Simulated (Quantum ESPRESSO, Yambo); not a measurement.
# Quasiparticle gap of CdS (Greenockite) in Yambo, part 2 of 3

Aim: the G0W0 gap of CdS (Greenockite) on PBE, step by step.

Quantum ESPRESSO 7.5 and Yambo 5.3.0; PBE and many-body steps on it, plane waves. Known limits of the many-body steps: not at the basis limit; no spin-orbit coupling; coarse k mesh.

So far. Step 2 (Ground state): The gap is direct, at Γ. Step 3 (Bands along the symmetry lines): The gap is 1.219 eV, as in the run before at this level.

**4. Empty states on the mesh, 3×3×2 mesh, 172 bands**

Level of this step: DFT, PBE, plane waves, norm-conserving pseudopotentials (Quantum ESPRESSO).

The sums over transitions need many empty states on a uniform mesh; this step solves for them.

Contents of pw.in:

```
&control
  calculation = 'nscf'
  prefix = 'x'
  outdir = 'o'
  pseudo_dir = 'pseudo'
/
&system
  ibrav = 0
  nat = 4
  ntyp = 2
  ecutwfc = 94.0
  nbnd = 172
  force_symmorphic = .true.
/
&electrons
  conv_thr = 1e-9
  electron_maxstep = 80
  diago_full_acc = .true.
  diago_thr_init = 5e-6
/
ATOMIC_SPECIES
  Cd 112.41 Cd.upf
  S 32.06 S.upf
CELL_PARAMETERS angstrom
  4.1370000000 -0.0000000000 0.0000000000
  -2.0685000000 3.5827470955 0.0000000000
  0.0000000000 0.0000000000 6.7144000000
ATOMIC_POSITIONS crystal
  Cd 0.6666666667 0.3333333333 0.0000000000
  Cd 0.3333333333 0.6666666667 0.5000000000
  S 0.6666666667 0.3333333333 0.3750000000
  S 0.3333333333 0.6666666667 0.8750000000
K_POINTS automatic
  3 3 2 0 0 0
```

Started as:

```
OMP_NUM_THREADS=1 mpirun -n 8 pw.x -nk 4 -in pw.in > pw.out
```

Output:

```text
[banner, memory and clock lines left out]
Program PWSCF v.7.5 starts

     Atomic positions and unit cell read from directory:
     o/x.save/

     Message from routine setup:
     using ibrav=0 with symmetry is DISCOURAGED, use correct ibrav instead

     bravais-lattice index     =            0
     lattice parameter (alat)  =       7.8178  a.u.
     unit-cell volume          =     671.5920 (a.u.)^3
     number of atoms/cell      =            4
     number of atomic types    =            2
     number of electrons       =        52.00
     number of Kohn-Sham states=          172
     kinetic-energy cutoff     =      94.0000  Ry
     charge density cutoff     =     376.0000  Ry
     Exchange-correlation= PBE
                           (   1   4   3   4   0   0   0)

     celldm(1)=   7.817797  celldm(2)=   0.000000  celldm(3)=   0.000000
     celldm(4)=   0.000000  celldm(5)=   0.000000  celldm(6)=   0.000000

     crystal axes: (cart. coord. in units of alat)
               a(1) = (   1.000000  -0.000000   0.000000 )
               a(2) = (  -0.500000   0.866025   0.000000 )
               a(3) = (   0.000000   0.000000   1.623012 )

     reciprocal axes: (cart. coord. in units 2 pi/alat)
               b(1) = (  1.000000  0.577350 -0.000000 )
               b(2) = (  0.000000  1.154701 -0.000000 )
               b(3) = ( -0.000000 -0.000000  0.616138 )
     Pseudo is Norm-conserving + core correction, Zval = 20.0
     Generated using ONCVPSP code by D. R. Hamann
     Using radial grid of 1368 points,  6 beta functions with:
     Pseudo is Norm-conserving + core correction, Zval =  6.0
     Generated using ONCVPSP code by D. R. Hamann
     Using radial grid of 1146 points,  6 beta functions with:
     Cd               20.00   112.41000     Cd( 1.00)
     S                 6.00    32.06000     S ( 1.00)

      6 Sym. Ops. (no inversion) found

   Cartesian axes

     site n.     atom                  positions (alat units)
         1        Cd     tau(   1) = (   0.5000000   0.2886751   0.0000000  )
         2        Cd     tau(   2) = (  -0.0000000   0.5773503   0.8115059  )
         3        S      tau(   3) = (   0.5000000   0.2886751   0.6086294  )
         4        S      tau(   4) = (  -0.0000000   0.5773503   1.4201354  )

     number of k points=     6
                       cart. coord. in units 2pi/alat
        k(    1) = (   0.0000000   0.0000000   0.0000000), wk =   0.1111111
        k(    2) = (   0.0000000   0.0000000  -0.3080692), wk =   0.1111111
        k(    3) = (   0.0000000   0.3849002   0.0000000), wk =   0.6666667
        k(    4) = (   0.0000000   0.3849002  -0.3080692), wk =   0.6666667
        k(    5) = (   0.3333333   0.5773503   0.0000000), wk =   0.2222222
        k(    6) = (   0.3333333   0.5773503  -0.3080692), wk =   0.2222222

     Dense  grid:    82519 G-vectors     FFT dimensions: (  50,  50,  80)

     The potential is recalculated from file :
     o/x.save/charge-density

     Starting wfcs are   28 randomized atomic wfcs +  144 random wfcs

     Band Structure Calculation

     End of band structure calculation

          k = 0.0000 0.0000 0.0000 ( 10251 PWs)   bands (ev):

   -94.4090 -94.4090 -55.4734 -55.4734 -55.4733 -55.4733 -55.4732 -55.4726
    -5.4127  -4.9769  -0.7634  -0.7406  -0.7406  -0.6528  -0.6528  -0.3322
    -0.3322  -0.2403  -0.2403   0.1021   2.5541   6.1680   6.1680   6.8934
[...]
[... 10 further rows ...]
[...]
75.7050  76.4942  76.4943  76.6039

          k = 0.0000 0.0000-0.3081 ( 10360 PWs)   bands (ev):

[...]
[... 10 further rows ...]
[...]
75.7541  75.7541  76.5794  76.5794

          k = 0.0000 0.3849 0.0000 ( 10331 PWs)   bands (ev):

[...]
37.7996  38.8198  39.0810  39.4437  40.3761  40.3774  40.5961  40.7104
     [... 10 further rows ...]
    71.2063  71.5376  71.7543  72.0912  72.5545  73.3488  73.4044  73.5601
    73.7562  74.3713  74.3817  74.9500

          k = 0.0000 0.3849-0.3081 ( 10356 PWs)   bands (ev):

     [... further k-points ...]

     highest occupied, lowest unoccupied level (ev):     6.9368    8.1553

     XML data file, pseudopotentials, collected wavefunctions
```

Wall time 28 s (8 MPI ranks of Arm Neoverse V2, shared host); peak memory 1 GiB.

This step gave:

| Item | Value |
| --- | --- |
| gap | 1.219 eV |
| k of the valence top | 0, 0, 0 |
| k of the conduction bottom | 0, 0, 0 |
| least direct gap | 1.219 eV |
| k points computed | 6 |
| lowest point of the top converged band, above the valence top | 67.8380 eV |

On this mesh the gap is 1.219 eV.

**5. Conversion and set-up**

This step: Yambo 5.3.0; conversion and set-up on PBE, plane waves, norm-conserving pseudopotentials.

The states are converted to the many-body program's format and the q mesh is built.

Started as:

```
(cd o/x.save; p2y > p2y.log; mv SAVE ../..); yambo > setup.log
```

Output:

```text
 Yambo, version 5.3.0

 [02] CORE Variables Setup
 =========================

  [02.01] Unit cells
  ==================

  Cell kind             :  HCP
  Atoms in the cell     :  Cd  S
  number of Cd atoms    :  2
  number of S  atoms    :  2

  List of atomic masses
  Mass of Cd    :  112.4100
  Mass of S     :  32.06000

  List of atomic coordinates    : [cc]
  Cd1       :  3.908898  2.256804  0.000000  order 1
  Cd2       : -0.39089E-09   4.5136       6.3442      order 2
  S1       :  3.908898  2.256804  4.758141  order 3
  S2       : -0.39089E-09   4.5136       11.102      order 4

  Alat factors          :   7.81780   6.77041  12.68838 [a.u.]
  Direct lattice volume :  671.5920 [a.u.]
  Direct lattice vectors:  A[ 1 ]  A[ 2 ]  A[ 3 ]
   A[ 1 ]:  1.000000 -0.000000  0.000000  [iru]
   7.817797 -0.000000  0.000000  [cc]
   A[ 2 ]: -0.500000  1.000000  0.000000  [iru]
  -3.908898  6.770411  0.000000  [cc]
   A[ 3 ]:  0.000000  0.000000  1.000000  [iru]
    0.00000   0.00000  12.68838  [cc]

  Recip. lattice volume :  0.369347 [a.u.]
  Recip. lattice vectors:  B[ 1 ]  B[ 2 ]  B[ 3 ]
   B[ 1 ]:  1.000000  0.500000  0.000000  [iku]
   0.803703  0.464018 -0.000000  [cc]
   B[ 2 ]:  0.000000  1.000000  0.000000  [iku]
   0.000000  0.928036 -0.000000  [cc]
   B[ 3 ]:  0.000000  0.000000  1.000000  [iku]
  -0.000000 -0.000000  0.495192  [cc]

  [02.02] Symmetries
  ==================

  Inversion symmetry    : yes
  Spatial inversion     : no
  Inversion index       :   7
  K-space Time-reversal : yes
  Magnetic symmetries   : no
  Time-reversal derived K-space symmetries:   7  12
  Group table correct   : yes
  Symmetries units      :  [cc]

   [S  1]:   1.0000       0.0000       0.0000      0.31291E-16   1.0000       0.0000       0.0000       0.0000       1.0000
   [S  2]: -0.500000  0.866025  0.000000 -0.866025 -0.500000  0.000000  0.000000  0.000000  1.000000
   [S  3]: -0.500000 -0.866025  0.000000  0.866025 -0.500000  0.000000  0.000000  0.000000  1.000000
   [S  4]:  -1.0000       0.0000       0.0000     -0.31291E-16   1.0000       0.0000       0.0000       0.0000       1.0000
   [S  5]:  0.500000  0.866025  0.000000  0.866025 -0.500000  0.000000  0.000000  0.000000  1.000000
   [S  6]:  0.500000 -0.866025  0.000000 -0.866025 -0.500000  0.000000  0.000000  0.000000  1.000000
   [S* 7]:  -1.0000      -0.0000      -0.0000     -0.31291E-16  -1.0000      -0.0000      -0.0000      -0.0000      -1.0000
   [S* 8]:  0.500000 -0.866025 -0.000000  0.866025  0.500000 -0.000000 -0.000000 -0.000000 -1.000000
   [S* 9]:  0.500000  0.866025 -0.000000 -0.866025  0.500000 -0.000000 -0.000000 -0.000000 -1.000000
   [S*10]:   1.0000      -0.0000      -0.0000      0.31291E-16  -1.0000      -0.0000      -0.0000      -0.0000      -1.0000
   [S*11]: -0.500000 -0.866025 -0.000000 -0.866025  0.500000 -0.000000 -0.000000 -0.000000 -1.000000
[...]
K_min[ 3 ] :  0.33333      0.40730E-11   0.0000     [rlu]
  Grid dimensions      :  2  3  3
  K lattice UC volume  :  0.020519 [a.u.]

  IBZ K-points                                      :   6
  BZ  K-points                                      :  18

  K/Q-points units:
  rlu = crystal or reduced units; cc = cartesian coordinates; iku = interal k-units

  K [1]          [rlu]:  0.000000  0.000000  0.000000
         WF components:  10251
  K [2]          [rlu]:  0.000000  0.000000 -0.500000
         WF components:  10360
  K [3]          [rlu]:  0.000000  0.333333  0.000000
         WF components:  10331
  K [4]          [rlu]:  0.000000  0.333333 -0.500000
         WF components:  10356
  K [5]          [rlu]:  0.333333  0.333333  0.000000
         WF components:  10374
  K [6]          [rlu]:  0.333333  0.333333 -0.500000
         WF components:  10326

  [02.05] Energies & Occupations
  ==============================

  [X] === General ===
  [X] Electronic Temperature                        :  0.000000  0.000000 [eV K]
  [X] Bosonic    Temperature                        :  0.000000  0.000000 [eV K]
  [X] Finite Temperature mode                       : no
  [X] El. density                                   :  0.52251E+24 [cm-3]
  [X] Fermi Level                                   :  6.936761 [eV]

  [X] === Gaps and Widths ===
  [X] Conduction Band Min                           :  1.218533 [eV]
  [X] Valence Band Max                              :  0.000000 [eV]
  [X] Filled Bands                                  :  26
  [X] Empty Bands                                   :   27  172
  [X] Direct Gap                                    :  1.218533 [eV]
  [X] Direct Gap localized at k                     :  1
  [X] Indirect Gap                                  :  1.218533 [eV]
  [X] Indirect Gap between kpts                     :  1  1
  [X] Last valence band width                       :  1.614494 [eV]
  [X] 1st conduction band width                     :  3.419383 [eV]

  E @ K [1]:  [eV]
  -101.3457 -101.3457  -62.4102  -62.4102  -62.4100  -62.4100  -62.4100  -62.4093
[...]
occ @ K [1]
[...]
E @ K [2]:  [eV]
[...]
occ @ K [2]
[...]
E @ K [3]:  [eV]
[...]
occ @ K [3]
[...]
E @ K [4]:  [eV]
[...]
occ @ K [4]
[...]
E @ K [5]:  [eV]
[...]
occ @ K [5]
[...]
E @ K [6]:  [eV]
[...]
occ @ K [6]
[...]
0.000000  0.000000  0.000000  0.000000  0.000000  0.000000  0.000000  0.000000
   0.000000  0.000000  0.000000  0.000000  0.000000  0.000000  0.000000  0.000000

 [03] Transferred momenta grid and indexing
 ==========================================

 IBZ Q-points                                      :   6
 BZ  Q-points                                      :  18

 K/Q-points units:
 rlu = crystal or reduced units; cc = cartesian coordinates; iku = interal k-units

 Q [1]          [rlu]:  0.000000  0.000000  0.000000
 Q [2]          [rlu]:  0.000000  0.000000 -0.500000
 Q [3]          [rlu]:  0.12044E-16  0.33333       0.0000
 Q [4]          [rlu]:  0.12044E-16  0.33333     -0.50000
 Q [5]          [rlu]:  0.333333  0.333333  0.000000
 Q [6]          [rlu]:  0.333333  0.333333 -0.500000

  [03.01] X indexes
  =================

   [03.01.01] Sigma indexes
   ========================

 [06] Game Over & Game summary
```

[end of part 2 of 3]

[Paths, hosts, dates, memory and timing lines, banners, echoed tables and standing remarks are left out of the program output.]

[Logs are printed without paths, hosts, clocks, repeated set-up lines and the standing remarks that a program may print on its own settings, such as how far it seeks lower states.]

[Runs of the session that timed out or met a known fault of the program may be left out.]

[Hosts, paths, dates, database ids (printed as entryN), source tags and the programs' standing remarks are cut or masked in the printed files.]
